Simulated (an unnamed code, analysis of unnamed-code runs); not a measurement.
# The antisite K_Ti in K2TiF6 (P-3m1) at charge −2, part 2 of 2

Wanted: the geometry of K_Ti at charge −2 in K2TiF6 (P-3m1), and the states that it brings. We take a cell of 54 host atoms with 1 Ti taken out and 1 K put in.

unnamed code; plane-wave PAW DFT, r2SCAN; relaxation and single points of a defect supercell at fixed charge in a uniform background.

So far: Starting point; Relaxing the atoms, r2SCAN.

## (2) Relaxing the atoms, r2SCAN (continued)

Level of this step: plane-wave PAW DFT, r2SCAN; relaxation of all atoms of a defect supercell at fixed charge in a uniform background; PAW set soft_1 (unnamed code).

Relaxation path:

```
step  energy less that of the first step (eV)  largest force component (eV/Å)
   1                                   0.0000                          7.0858
   2                                  -7.2607                          3.4288
   3                                 -10.2309                          1.0801
   4                                 -10.9154                          0.1682
   5                                 -10.9373                          0.0622
   6                                 -10.9650                          0.0225
   7                                 -10.9677                          0.0050
   8                                 -10.9688                          0.0202
   9                                 -10.9691                          0.0194
  10                                 -10.9695                          0.0076
  11                                 -10.9695                          0.0076
  12                                 -10.9725                          0.0896
  13                                 -10.9698                          0.1949
  14                                 -10.9787                          0.1100
  15                                 -10.9763                          0.1740
  16                                 -10.9895                          0.0332
  17                                 -10.9906                          0.0024
  18                                 -10.9906                          0.0024
```

Relaxation steps 13, 15 were tried and not accepted.

The atoms that moved most (Å, from the sites as typed, ahead of the random displacement, the mean shift of all atoms taken out):

```
atom      dx      dy      dz  length
 F14  -0.505   0.113  -0.148   0.538
 F47  -0.155   0.494   0.148   0.538
 F11   0.350   0.381  -0.148   0.538
 F53   0.505  -0.113   0.148   0.538
 F49  -0.350  -0.381   0.148   0.538
 F16   0.155  -0.493  -0.148   0.538
 F10  -0.171   0.204  -0.088   0.280
 F54   0.091   0.250   0.089   0.280
```

The largest force component ends at 0.0024 eV/Å, within the tolerance of 0.01 eV/Å. The energy fell by 10.99 eV, counted from the randomly displaced start.

Neighbours of K35 at the end:

```
atom  distance (Å)
 F11         2.376
 F16         2.376
 F49         2.376
 F47         2.376
 F14         2.376
 F53         2.376
 K32         3.357
 K31         3.357
  K2         3.357
 K33         3.357
  K3         3.357
  K1         3.357
```

## (3) Single point

This run also reports how far each state near the gap is spread, and the spin density at the nuclei.

qm2_M1.point/input.yaml

```yaml
crystal:
  checkpoint: "../qm2_M1.relax_smeared.run"
  host: checkpoint
total_charge: -2
basis:
  ecutwfc: 500
  xc_grid: 2
hamiltonian:
  xc: r2scan
  pseudopotentials: { kind: paw, paw: { folder: soft_1 } }
kpoints:
  mp_grid: { grid: [1, 1, 1] }
magnetization:
  spin_polarized: true
  initial_magnetization: 1
  spin_locking: { lock_magnetization: hard }
scf:
  occupations: { method: fermi_dirac, width: 0.01 }
  max_iter: 60
output:
  forces: true
  eigenvalues: true
  charged_corrections:
    epsilon: [2.35, 2.35, 2.3]
    static_epsilon: [9.48, 9.48, 10.72]
    defect_position: [0.333333, 0.666667, 0.5]
  eigenstates: { localisation: true }
  populations: true
  efg: {}
  band_densities: [{ bands: [v1, v1] }, { bands: [c1, c1] }]
  write_density: true
  write_potential: true
  volumetric_format: npy
  elf: true
checkpoint:
  read: "../qm2_M1.relax_smeared.run"
  write: "../qm2_M1.point.run"
  compress: false
  write_wavefunctions: false
  write_every: 100000
```

Started as:

```console
dft run input.yaml --threads 4 --pin off --max-ram 11304MiB --backend cpu --events-out ev --progress --plain --runs-dir out
```

Numbers of over 12 decimals in the logs are rounded to 6 here.

Output:

```text
[...]
crystal.checkpoint: the structure is that of <dir>, a `relax` run, at its step 18: its result, under r2scan at a charge of -2 e; 54 atoms read, 0 with a starting moment; crystal.structure_sha256 for this input is
[...]
Crystal: 54 atoms, lattice volume = 777.746 Å³
Basis set: ecut = 500 eV, 19761 PW (Γ), exchange–correlation on 150×150×144 points (8 copies of the dense FFT grid, shifted against one another)
Bands: 270, of which v1, the nominal top of the filled ones, is band 216 counted from 1 (215 counted from 0)
Symmetry: 1 space group operations
[...]
k-points: 1
[...]
Stability of the state it starts from, as read at its close in the collinear treatment: not read, because the mixer in use, unlike msr1, does not test its closes by its own steps (another_mixer); its run was given moments
Starting moments: Σ|m| = 1 μB on 54 of 54 sites; this step starts from the density that it was given
[...]
SCF iter   1: F=—  HF=-61790.580800 eV  |F-HF|=—  |Δ(HF+E_count)|=         —  Δρ=7.81e-7 (↑3.87e-8 ↓7.81e-7)  dr2=4.93e-9  dr2_τ=6.68e-11  dr2_m=1.05e-9  M=1.000 μB ∫|m|=1.092 μB  β_m=1.20  ethr=3.61e-12  ⟨swp⟩=3.0  Hψ=1342  notcnv=0
[...]
SCF iter   3: F=-61790.580800 eV  HF=-61790.580800 eV  |F-HF|=3.81e-9  |Δ(HF+E_count)|=   1.59e-9  Δρ=7.94e-7 (↑3.16e-8 ↓7.94e-7)  dr2=4.87e-9  dr2_τ=7.42e-11  dr2_m=1.13e-9  M=1.000 μB ∫|m|=1.092 μB  ethr=1.14e-12  ⟨swp⟩=4.0  Hψ=2150  notcnv=0
SCF 1 converged in 3 iterations: F = -61790.580800 eV  dr2 = 4.87e-9
[...]
this state was not tested for a lower state beside it, because the mixer in use, unlike msr1, does not test its closes by its own steps (another_mixer; see scf.mixing.algorithm and scf.lower_state_search)
SCF converged after 3 iterations
Magnetization: 1.0000 μB (216.0000 up, 215.0000 down)
Absolute magnetization: 1.0933 μB (∫|ρ↑−ρ↓|, with the PAW one-centre terms)
[...]
Per-site moments (μB) at R_I (Å): [(-0.000554646, 1.085556), (-0.000554919, 1.085669), (-0.0005545, 1.085641), [... 51 left out ...]
Free energy (F): -61790.580800 eV
[...]
Internal energy: -61790.562304 eV  (E = F + TS)
E sigma→0 (E₀):  -61790.571552 eV
Entropy (-TS):   -0.018496 eV (-0.343 meV/atom)
Fermi energy:    2.594735 (↑ 4.080395, ↓ 2.594735) eV
[...]
--- Forces (eV/Å), atoms counted from 1 ---
  atom   1  K      0.00048857    -0.00100089    -0.00097485
  atom   2  K      0.00001700     0.00055661    -0.00042821
  atom   3  K     -0.00058588    -0.00015261    -0.00050653
  [... 7 atoms left out ...]
  atom  11  F     -0.00042517     0.00187206    -0.00007502
  [... 2 atoms left out ...]
  atom  14  F     -0.00113583    -0.00125436     0.00007071
  [... 1 atom left out ...]
  atom  16  F      0.00173901     0.00008889     0.00017392
  [... 15 atoms left out ...]
  atom  32  K     -0.00035762    -0.00047101     0.00104269
  atom  33  K     -0.00064091     0.00039947     0.00106914
  [... 1 atom left out ...]
  atom  35  K     -0.00006595    -0.00014347     0.00017088
  [... 11 atoms left out ...]
  atom  47  F     -0.00197078     0.00045280    -0.00017574
  [... 1 atom left out ...]
  atom  49  F      0.00073136    -0.00145597     0.00003850
  [... 3 atoms left out ...]
  atom  53  F      0.00087356     0.00149140    -0.00012715
  [... 1 atom left out ...]
  max |Σ_I F_I| component: 1.99e-3 eV/Å
--- PAW observables at the nuclei: V_zz in 10²¹ V/m², potentials from the cell's mean, atoms counted from 1 ---
  [... 4 lines on atoms farther from the defect left out ...]
  atom   3  K  V_zz =    -0.574509   η = 0.6142   by run symmetry: allowed
            electrostatic potential = -2064.703539 V   contact ρ = 35041.556042 e/Å³   contact ρ_s (e/Å³): all electrons -0.019782, valence -0.019595
  [... 14 lines on atoms farther from the defect left out ...]
  atom  11  F  V_zz =    +6.336650   η = 0.1239   by run symmetry: allowed
[...]
atom  14  F  V_zz =    +6.336128   η = 0.1238   by run symmetry: allowed
[...]
atom  16  F  V_zz =    +6.350222   η = 0.1233   by run symmetry: allowed
[...]
atom  32  K  V_zz =    -0.573388   η = 0.6154   by run symmetry: allowed
[...]
atom  33  K  V_zz =    -0.573784   η = 0.6137   by run symmetry: allowed
[...]
atom  35  K  V_zz =    +0.833303   η = 0.0074   by run symmetry: allowed
[...]
atom  47  F  V_zz =    +6.345674   η = 0.1235   by run symmetry: allowed
[...]
atom  49  F  V_zz =    +6.338064   η = 0.1236   by run symmetry: allowed
[...]
atom  53  F  V_zz =    +6.344136   η = 0.1236   by run symmetry: allowed
[...]
F Makov-Payne    = n/a  (the rows are of the electrons' constant alone; dft place-levels tells what screens the charge)
[...]
--- Band table (eV) ---
[...]
--- Löwdin populations: 54 sites ---
  site symbol       q [e]    m [muB]
     0      K      8.1525    -0.0008
     1      K      8.1525    -0.0008
     2      K      8.1525    -0.0008
  [... 7 atoms left out ...]
    10      F      7.6878     0.1604
  [... 2 atoms left out ...]
    13      F      7.6879     0.1604
  [... 1 atom left out ...]
    15      F      7.6876     0.1606
  [... 15 atoms left out ...]
    31      K      8.1525    -0.0008
    32      K      8.1525    -0.0008
  [... 1 atom left out ...]
    34      K      8.1141     0.0223
  [... 11 atoms left out ...]
    46      F      7.6877     0.1605
  [... 1 atom left out ...]
    48      F      7.6878     0.1604
  [... 3 atoms left out ...]
    52      F      7.6877     0.1605
  [... 1 atom left out ...]
  spilling = 0.003038 (of n_electrons = 431.000000)
--- Band densities, each state counted as filled ---
  window                                       electrons  max residual (eV)  cut levels
  bands: [v1, v1]                    1.000000 + 1.000000             7.8e-9           1
  bands: [c1, c1]                    1.000000 + 1.000000             4.1e-8           0
```

Wall time 31 s (4 threads of Arm Neoverse V1, shared host); peak memory 1.9 GiB; 2 min of CPU time.

States next to the filling edge at the first k-point, on the run's own zero (eigenstates.tsv). The participation number counts the atoms that a state is spread over, of 54; bands count from 0.

```
spin  band  energy (eV)  occupation  participation  largest share on  share
down   210        2.166        1.00            7.5               F49   0.15
down   211        2.284        1.00            5.0               F11   0.27
down   212        2.284        1.00            5.0               F16   0.28
down   213        2.581        0.80            7.5               F11   0.15
down   214        2.591        0.60            4.9               F53   0.25
down   215        2.591        0.60            4.9               F16   0.30
down   216        6.129        0.00            3.3               Ti7   0.39
down   217        6.149        0.00            3.3               Ti7   0.39
down   218        6.149        0.00            3.3               Ti7   0.39
down   219        6.184        0.00            3.2               Ti9   0.39
down   220        6.189        0.00            3.2               Ti9   0.39
  up   210        1.990        1.00            6.8               F16   0.20
  up   211        1.990        1.00            6.8               F14   0.18
  up   212        2.016        1.00            5.9               F16   0.24
  up   213        2.016        1.00            6.0               F11   0.21
  up   214        2.019        1.00            7.1               F14   0.16
  up   215        2.026        1.00            7.2               F14   0.15
  up   216        6.129        0.00            3.3               Ti7   0.39
  up   217        6.149        0.00            3.3               Ti7   0.39
  up   218        6.149        0.00            3.3               Ti7   0.39
  up   219        6.184        0.00            3.2               Ti9   0.39
  up   220        6.189        0.00            3.2               Ti9   0.39
```

Valence electrons by atom (Löwdin), nearest atoms first, with the excess over far atoms of the same element, which can also hold differences between inequivalent host sites (the log counts sites from 0):

```
atom  distance from the centre (Å)  electrons  excess
 K35                          0.01      8.114  -0.041
 F47                          2.37      7.688   0.151
 F14                          2.37      7.688   0.151
 F49                          2.38      7.688   0.151
 F11                          2.38      7.688   0.151
 F53                          2.38      7.688   0.151
 F16                          2.38      7.688   0.151
 K32                          3.35      8.152  -0.002
```

The largest moments in the atoms' spheres: F16 0.15, F47 0.15, F53 0.15, F49 0.15, F11 0.15, F14 0.15 μB.

Contact couplings A = (2/3) μ0 ge μB gN μN ρs / (2S h), for each element's most abundant magnetic isotope:

```
atom  isotope  distance from the centre (Å)  contact spin density (e/Å³)  A (MHz)
 F47      19F                          2.37                        0.107     66.7
 F16      19F                          2.38                        0.107     66.7
 F53      19F                          2.38                        0.107     66.7
 F11      19F                          2.38                        0.107     66.6
 F14      19F                          2.37                        0.107     66.6
 F49      19F                          2.38                        0.107     66.6
 F13      19F                          4.77                       0.0117      7.3
 F50      19F                          4.77                       0.0116      7.2
 F48      19F                          4.77                       0.0116      7.2
 F54      19F                          4.76                       0.0116      7.2
```

Spin density in the ac plane at fractional y = 0.667, through the centre, with atoms of K and Ti and F within 0.45 Å of it.

Ten even steps from '0' (0.00 e/Å³) to '9' (0.29 e/Å³), each cell a mean:
```
0000000000000000000000000000
0000000000000000000000000000
0000000000000000000000000000
0000000000000000000000000000
0000000000000000000000000000
0000000000000000000000000000
0000000000000000000000000000
0021100000000000000000000000
0178930000000000000000000000
0022520000000000000000000000
0000000000000000000000000000
0000000000000000000000000000
0000000000000000000000000000
0000000000000020000000000000
0000000000000296610000000000
0000000000000154610000000000
0000000000000000000000000000
0000000000000000000000000000
0000000000000000000000000000
0000000000000000000000000000
0000000000000000000000000000
0000000000000000000000000000
0000000000000000000000000000
0000000000000000000000000000
```
Columns run along a (9.9 Å), rows up along c (9.2 Å). Atoms in or near the plane, at fractional coordinates: K at (0.01, 0.36), K at (0.67, 0.15), Ti at (0.33, 0.00), F at (0.55, 0.37), F at (0.17, 0.11), K at (0.99, 0.85), K at (0.65, 0.64), K at (0.33, 0.50), F at (0.50, 0.89), F at (0.12, 0.63).

Valence density in the ac plane at fractional y = 0.667, through the centre, with atoms of K and Ti and F within 0.45 Å of it. It is the smooth field of the valence electrons, not physical close to the nuclei.

Values in units of 1e0 e/Å³, 13 rows by 16 columns, each cell a mean:
```
0.8 0.2 0.1 0.1 1.7 5.3 1.9 2.2 2.2 0.2 0.0 0.0 0.0 0.0 0.1 0.7
3.4 0.8 0.1 0.1 0.2 0.2 0.5 5.8 6.2 0.4 0.0 0.0 0.0 0.0 0.6 3.2
2.3 0.5 0.1 0.0 0.0 0.0 0.1 0.6 0.6 0.1 0.1 0.0 0.0 0.0 0.4 2.2
0.2 0.6 0.7 0.1 0.0 0.0 0.0 0.0 0.1 0.6 1.4 0.7 0.1 0.0 0.0 0.2
0.3 4.2 6.6 0.7 0.1 0.1 0.1 0.0 0.2 1.9 4.0 2.2 0.2 0.0 0.0 0.0
0.1 1.5 2.2 0.4 1.0 2.2 1.0 0.1 0.1 0.9 2.1 1.0 0.1 0.0 0.0 0.0
0.3 0.2 0.1 0.2 2.1 4.0 2.1 0.2 0.2 0.2 0.1 0.1 0.0 0.0 0.0 0.2
3.0 1.3 0.1 0.1 0.6 1.3 0.6 0.5 4.4 2.7 0.2 0.0 0.0 0.0 0.1 1.6
3.6 1.6 0.1 0.0 0.0 0.0 0.1 0.5 5.1 3.1 0.2 0.0 0.0 0.0 0.2 2.0
0.7 0.3 0.1 0.1 0.0 0.0 0.0 0.1 0.3 0.3 0.5 0.4 0.1 0.0 0.0 0.3
0.0 0.2 1.6 1.5 0.2 0.0 0.1 0.0 0.1 0.7 3.1 2.8 0.5 0.0 0.0 0.0
0.0 0.5 6.5 5.9 0.7 0.6 0.3 0.1 0.1 0.7 2.8 2.6 0.5 0.0 0.0 0.0
0.0 0.1 0.9 1.0 2.8 7.8 2.5 0.2 0.1 0.1 0.3 0.3 0.1 0.0 0.0 0.0
```
Columns run along a (9.9 Å), rows up along c (9.2 Å). Atoms in or near the plane, at fractional coordinates: K at (0.01, 0.36), K at (0.67, 0.15), Ti at (0.33, 0.00), F at (0.55, 0.37), F at (0.17, 0.11), K at (0.99, 0.85), K at (0.65, 0.64), K at (0.33, 0.50), F at (0.50, 0.89), F at (0.12, 0.63).

Electrostatic potential energy in the ac plane at fractional y = 0.667, through the centre, with atoms of K and Ti and F within 0.45 Å of it. With pseudopotentials it is smooth inside the atoms' cores, unlike the true potential.

Values in eV, 13 rows by 16 columns, each cell a mean:
```
 -6   4   7   3 -22 -35 -21 -12  -8   9   9   9   9   8   5  -6
-36  -7   7   8   3  -2   1 -29 -29   7  10  10  10   8  -4 -34
-25  -1   9  10  10   9  10   5   4   8   7   8   9   8   0 -24
  5   5   5  10  10  10  10  10   8  -2 -14  -4   6   8   8   5
 10 -20 -30   4   8   6   8   9   5 -22 -39 -25   4   9  10  10
 10  -2  -8   6  -8 -23  -8   7   6  -7 -22  -9   6   9  10  10
  2   6   9   5 -22 -39 -21   6   9   8   6   7   9   9   8   5
-32 -13   6   7  -2 -12  -1   5 -20 -10  10  10  10   9   5 -17
-37 -18   6   9   9   8   9   6 -24 -13   9  10  10   9   4 -22
 -5   3   8  10  10  10  10  11   9   6   0   0   6   8   7   1
  8   8  -4  -3   8   8   9  10   8  -5 -33 -31  -3   8   9   9
 10   6 -30 -30  -4 -11  -2   7   7  -4 -31 -29  -2   8  10  10
  8   9   1  -5 -27 -39 -27   2   8   6   1   1   6   8   9   8
```
Columns run along a (9.9 Å; values clipped at the 3rd and 97th percentile), rows up along c (9.2 Å). Atoms in or near the plane, at fractional coordinates: K at (0.01, 0.36), K at (0.67, 0.15), Ti at (0.33, 0.00), F at (0.55, 0.37), F at (0.17, 0.11), K at (0.99, 0.85), K at (0.65, 0.64), K at (0.33, 0.50), F at (0.50, 0.89), F at (0.12, 0.63).

## (4) Summary of results

* charge: −2
* total moment: 1.00 μB, locked in the input
* energy gained in the first finished relaxation of this state as set up: 10.99 eV, from the randomly displaced start
* largest displacement from the ideal sites: 0.54 Å
* neighbours of K35: F 2.38, F 2.38, F 2.38, F 2.38, F 2.38, F 2.38 Å
* move of K35 off its site: 0.00 Å
* states at the filling edge: filled in part
* largest moment in an atom's sphere: 0.15 μB on F16; 5 others come within a tenth of that

In words: At charge −2 the cell relaxes by 10.99 eV from its start (a figure that depends in part on that start) in its first finished relaxation; after the last one (r2SCAN) atoms stand up to 0.54 Å from the ideal sites. The energy fell by 10.991 eV from the randomly displaced start; against the sites as typed, F14 ends farthest off, by 0.54 Å, once the mean shift is taken out. Under r2SCAN at the zone centre alone, some levels at the filling edge are filled in part, under a smearing of 0.01 eV. What this leaves open: sampling at the zone centre alone can move energies of charged and open-shell states by tenths of an eV or more in cells of this size; r2SCAN makes the gap too small and tends to spread out bound carriers.

[Logs are printed without paths, hosts, clocks, repeated set-up lines and the standing remarks that a program may print on its own settings, such as how far it seeks lower states.]

[Hosts, paths, dates, database ids (printed as entryN), source tags and the programs' standing remarks are cut or masked in the printed files.]

[A defect's name tells the site on which it was built; relaxed atoms can leave that site.]

[For some hosts the program warned that the k-mesh of the response run may be too coarse for force constants and the static dielectric constant; such warnings are not shown here.]
